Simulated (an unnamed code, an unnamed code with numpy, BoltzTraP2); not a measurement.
# Carriers in RaF2, part 2 of 2

How do electrons and holes move in RaF2? Find the band edges, their curvature and the transport coefficients against doping.

unnamed code; DFT PBEsol, scalar-relativistic, plane waves, PAW.

So far, gap (eV): step 7 (curvature at the band edges) 5.94.

The database entry behind the starting cell is an old determination (1936), so it need not match the best structure at ambient conditions.

## (8) Boltzmann transport at constant relaxation time (continued)

The density of states has structure finer than the step of the table below, so its rows give means over 0.25 eV, whole bins alone (the curve runs from -1.5 to 7.42 eV). Peaks (eV: height): -1.020: 9.51, -0.340: 11.0, -0.100: 20.0.

Density of states against energy, zero at the valence-band maximum; means over each step:

| energy (eV) | density of states (states/eV/cell) |
| --- | --- |
| -1.25 | 5.35 |
| -1.00 | 8.02 |
| -0.75 | 7.25 |
| -0.50 | 7.42 |
| -0.25 | 11.8 |
| 0.00 | 6.92 |
| 0.25 | 0 |
| 0.50 | 0 |
| 0.75 | 0 |
| 1.00 | 0 |
| 1.25 | 0 |
| 1.50 | 0 |
| 1.75 | 0 |
| 2.00 | 0 |
| 2.25 | 0 |
| 2.50 | 0 |
| 2.75 | 0 |
| 3.00 | 0 |
| 3.25 | 0 |
| 3.50 | 0 |
| 3.75 | 0 |
| 4.00 | 0 |
| 4.25 | 0 |
| 4.50 | 0 |
| 4.75 | 0 |
| 5.00 | 0 |
| 5.25 | 0 |
| 5.50 | 0 |
| 5.75 | 0 |
| 6.00 | 0.0256 |
| 6.25 | 0.0720 |
| 6.50 | 0.106 |
| 6.75 | 0.141 |
| 7.00 | 0.185 |
| 7.25 | 0.788 |

Settings: bands on 16×16×16 points, 940 star functions (5 a point), sums on 99×99×99; no shift of the gap.

The thermal density-of-states mass of electrons, 0.41 mₑ, agrees with 0.41 mₑ from the curvature and the valley count.

## (9) BoltzTraP2

A public code on the same bands checks the own sums.

This step: DFT PBEsol, scalar-relativistic, plane waves, PAW; rigid bands, constant relaxation time (BoltzTraP2 26.3.1).

Run with:

```console
btp2 -vv -n 4 interpolate -m 5 -e -0.18 -E 0.18 boltztrap.boltztrap
btp2 -vv -n 4 integrate interpolation.bt2 200:401:100
```

It took 6 s on 4 threads of Arm Neoverse V1, shared host; peak memory 0.49 GiB.

Resolved: 1.6 or more steps of the interpolation mesh to the thermal or Fermi wavevector, and some 400 points in the thermal shell; interpolated between the rows of .condtens and .halltens to the stated doping; x, y and z agree. Transport, by row:

| T (K) | doping (cm^-3, + holes) | mu - E_VBM (eV) | S x (uV/K) | sigma/tau x (1/(Ω m s)) | kappa_e/tau x (W/(m K s)) | R_H xyz, B along z (cm³/C) | resolved by the mesh |
| --- | --- | --- | --- | --- | --- | --- | --- |
| 200 | -1.00e21 | 6.731 | -20.6 | 5.57e19 | 2.48e14 | -0.00604 | no |
| 200 | -3.00e20 | 6.316 | -7.3 | 1.73e19 | 9.62e13 | -0.0222 | no |
| 200 | -1.00e20 | 6.125 | -35 | 6.12e18 | 3.27e13 | -0.0663 | no |
| 200 | -3.00e19 | 6.021 | -82.5 | 2.04e18 | 8.49e12 | -0.203 | no |
| 200 | -1.00e19 | 5.974 | -145.6 | 6.86e17 | 2.76e12 | -0.612 | no |
| 200 | -1.00e18 | 5.92 | -329.9 | 6.89e16 | 2.56e11 | -6.12 | no |
| 200 | 1.00e18 | 0.1256 | 835.4 | 7.00e15 | 2.30e10 | 5.47 | yes |
| 200 | 1.00e19 | 0.0859 | 637.2 | 7.00e16 | 2.31e11 | 0.547 | yes |
| 200 | 3.00e19 | 0.0669 | 542.7 | 2.10e17 | 6.92e11 | 0.182 | yes |
| 200 | 1.00e20 | 0.0458 | 439.4 | 6.99e17 | 2.30e12 | 0.0546 | yes |
| 200 | 3.00e20 | 0.0261 | 346.1 | 2.09e18 | 6.88e12 | 0.0181 | yes |
| 200 | 1.00e21 | 0.0026 | 246.9 | 6.84e18 | 2.26e13 | 0.00539 | yes |
| 300 | -1.00e21 | 6.73 | -18.9 | 5.42e19 | 3.85e14 | -0.00621 | yes |
| 300 | -3.00e20 | 6.315 | -25.6 | 1.81e19 | 1.39e14 | -0.0213 | no |
| 300 | -1.00e20 | 6.123 | -57.7 | 6.34e18 | 4.59e13 | -0.0638 | no |
| 300 | -3.00e19 | 6.017 | -114.8 | 2.00e18 | 1.24e13 | -0.207 | no |
| 300 | -1.00e19 | 5.964 | -191.3 | 6.77e17 | 3.92e12 | -0.618 | no |
| 300 | -1.00e18 | 5.893 | -380.5 | 6.82e16 | 3.74e11 | -6.15 | no |
| 300 | 1.00e18 | 0.2057 | 880.8 | 6.19e15 | 2.42e10 | 5.33 | yes |
| 300 | 1.00e19 | 0.1462 | 682.4 | 6.19e16 | 2.42e11 | 0.533 | yes |
| 300 | 3.00e19 | 0.1177 | 587.8 | 1.86e17 | 7.26e11 | 0.178 | yes |
| 300 | 1.00e20 | 0.0864 | 484.2 | 6.18e17 | 2.42e12 | 0.0533 | yes |
| 300 | 3.00e20 | 0.0574 | 390 | 1.85e18 | 7.23e12 | 0.0177 | yes |
| 300 | 1.00e21 | 0.0243 | 287.8 | 6.06e18 | 2.38e13 | 0.00527 | yes |
| 400 | -1.00e21 | 6.729 | -19.5 | 5.38e19 | 5.18e14 | -0.00625 | yes |
| 400 | -3.00e20 | 6.314 | -36.9 | 1.83e19 | 1.78e14 | -0.0209 | yes |
| 400 | -1.00e20 | 6.121 | -75.8 | 6.40e18 | 5.83e13 | -0.0631 | no |
| 400 | -3.00e19 | 6.01 | -142.8 | 1.98e18 | 1.61e13 | -0.208 | no |
| 400 | -1.00e19 | 5.951 | -224.7 | 6.70e17 | 5.09e12 | -0.62 | yes |
| 400 | -1.00e18 | 5.861 | -416.8 | 6.75e16 | 4.93e11 | -6.18 | yes |
| 400 | 1.00e18 | 0.2904 | 906 | 5.45e15 | 2.26e10 | 5.19 | yes |
| 400 | 1.00e19 | 0.211 | 707.8 | 5.45e16 | 2.28e11 | 0.519 | yes |
| 400 | 3.00e19 | 0.1731 | 613.1 | 1.64e17 | 6.86e11 | 0.173 | yes |
| 400 | 1.00e20 | 0.1314 | 509.4 | 5.44e17 | 2.29e12 | 0.0518 | yes |
| 400 | 3.00e20 | 0.0931 | 414.9 | 1.63e18 | 6.84e12 | 0.0172 | yes |
| 400 | 1.00e21 | 0.0499 | 311.7 | 5.35e18 | 2.26e13 | 0.00512 | yes |

Where its mesh resolves the carriers it lies within 6 µV/K of the own sums, in the mean over directions.

## (10) Results

```yaml
gap: 5.941 eV, indirect
valence_band_maximum: Γ–K at 0.65
conduction_band_minimum: Γ
electron_masses_m: 0.412, 0.412, 0.412
hole_masses_m: 2.44, 3.02, 7.57
hole_valleys: 12
seebeck_coefficient_at_300_k_n_type_1e19_cm_minus3_x_y_z: -192, -192, -192 µV/K
seebeck_coefficient_at_300_k_p_type_1e19_cm_minus3_x_y_z: 683, 683, 683 µV/K
```

**Reading.** RaF2 has an indirect gap of 5.94 eV at this level, from Γ–K at 0.65 to Γ, with conductivity masses of 0.41 mₑ (from the curvature) for electrons and 3.4 mₑ for holes. The conduction valley is nearly isotropic. At 1e20 cm⁻³ and 300 K the power factor over τ is larger for holes, by a factor of 6.8; equal relaxation times are assumed, which favours heavy bands. BoltzTraP2 and the finer own interpolation differ by 0 µV/K in the median over 23 shared points, 6 at most. Between 1e17 and 1e18 cm⁻³ the Seebeck coefficient of holes falls by 198 µV/K, the (k/e) ln 10 = 198 µV/K a decade of a non-degenerate gas. At 300 K and 1e18 cm⁻³ the holes give a Lorenz number of 1.29e-8 V²/K², against 1.86e-8 for one parabolic band: bands that are flat along one direction or narrow against kT pull it down (1.49e-8 in two dimensions). Holes this heavy tend to trap themselves as small polarons, for which band transport fails. Holes in wide-gap halides tend to trap themselves and hop, and such crystals are hard to dope, so the p-type rows are formal. Semilocal functionals usually give gaps that are too small, and light masses that are too light along with them. Spin–orbit coupling is left out, which can shift and split bands of the heavier elements. Heavy hole masses rest on level differences of a few meV, which the changing plane-wave count disturbs at this cutoff; they can be off by a quarter.

[Launcher and loader lines and one remark on files are left out of these logs.]

[Logs are printed without paths, hosts, clocks, repeated set-up lines and the standing remarks that a program may print on its own settings, such as how far it seeks lower states.]

[Hosts, paths, dates, database ids (printed as entryN), source tags and the programs' standing remarks are cut or masked in the printed files.]
